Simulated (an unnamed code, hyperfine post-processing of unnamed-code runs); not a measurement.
# MnHO2: isotropic lines and sites in a paramagnetic 1H spectrum

Calculated values: DFT, PBEsol+U, plane-wave PAW, default files (PAW set soft_2), collinear spin, scalar-relativistic (unnamed code), contact and point-dipole shifts scaled to 320 K with Θ = 0 K (a pure Curie law); spin-only moments, above the ordering temperature.

```xyz
8
Lattice="0.0000 -5.7763 0.0000 -2.8297 1.4441 0.0000 1.4313 0.0000 -4.5314" Properties=species:S:1:pos:R:3 pbc="T T T"
Mn   -2.6760   -1.4441   -0.0856
Mn   -2.6760   -4.3322   -0.0856
O    -1.8797    0.0000   -1.0700
O    -1.8797   -2.8881   -1.0700
O     0.8071   -1.4441   -3.5505
O     0.8071   -4.3322   -3.5505
H    -1.9460    0.0000   -2.4751
H    -1.9460   -2.8881   -2.4751
```

1H MAS at 2.35 T (100.1 MHz), 30 kHz, 320 K; contact and dipolar shift alone, no orbital or quadrupolar part; lines under 1.5 % of the strongest are left out. Lines of the NMR spectrum (strongest = 100):

```
position (ppm)  intensity
        -809.1        3.9
        -509.3         14
        -209.5         47
          90.3        100
         390.2         89
         690.0         62
         989.8         28
        1289.7         33
        1589.5         37
        1889.3         36
        2189.1         26
        2489.0         29
        2788.8         20
        3088.6         32
        3388.5         30
        3688.3         22
        3988.1         12
        4287.9        5.5
        4587.8        2.0
```

Q: Find the isotropic shifts among the lines and assign them to the H sites.

Sidebands are spaced by 300 ppm (the spinning rate over the resonance of 100.1 MHz). An isotropic line need not be the tallest: it is the area-weighted centre of its own family of sidebands, and the one that stays put when the rate is changed. Isotropic shifts: 1290 ppm for atom 7 and the 1 atom equivalent to it (3 Mn through links of 121° (3)), reduced anisotropy 2907 ppm.

Run time: 12 s on 4 threads of AMD EPYC 9R14 (Zen 4), shared host (unnamed code, SCF and fields at the nuclei, PBEsol+U, spin-polarised, MnHO2, 8 atoms, k-mesh 4×8×5, cutoff 420 eV).

[Logs are printed without paths, hosts, clocks, repeated set-up lines and the standing remarks that a program may print on its own settings, such as how far it seeks lower states.]

[Hosts, paths, dates, database ids (printed as entryN), source tags and the programs' standing remarks are cut or masked in the printed files.]
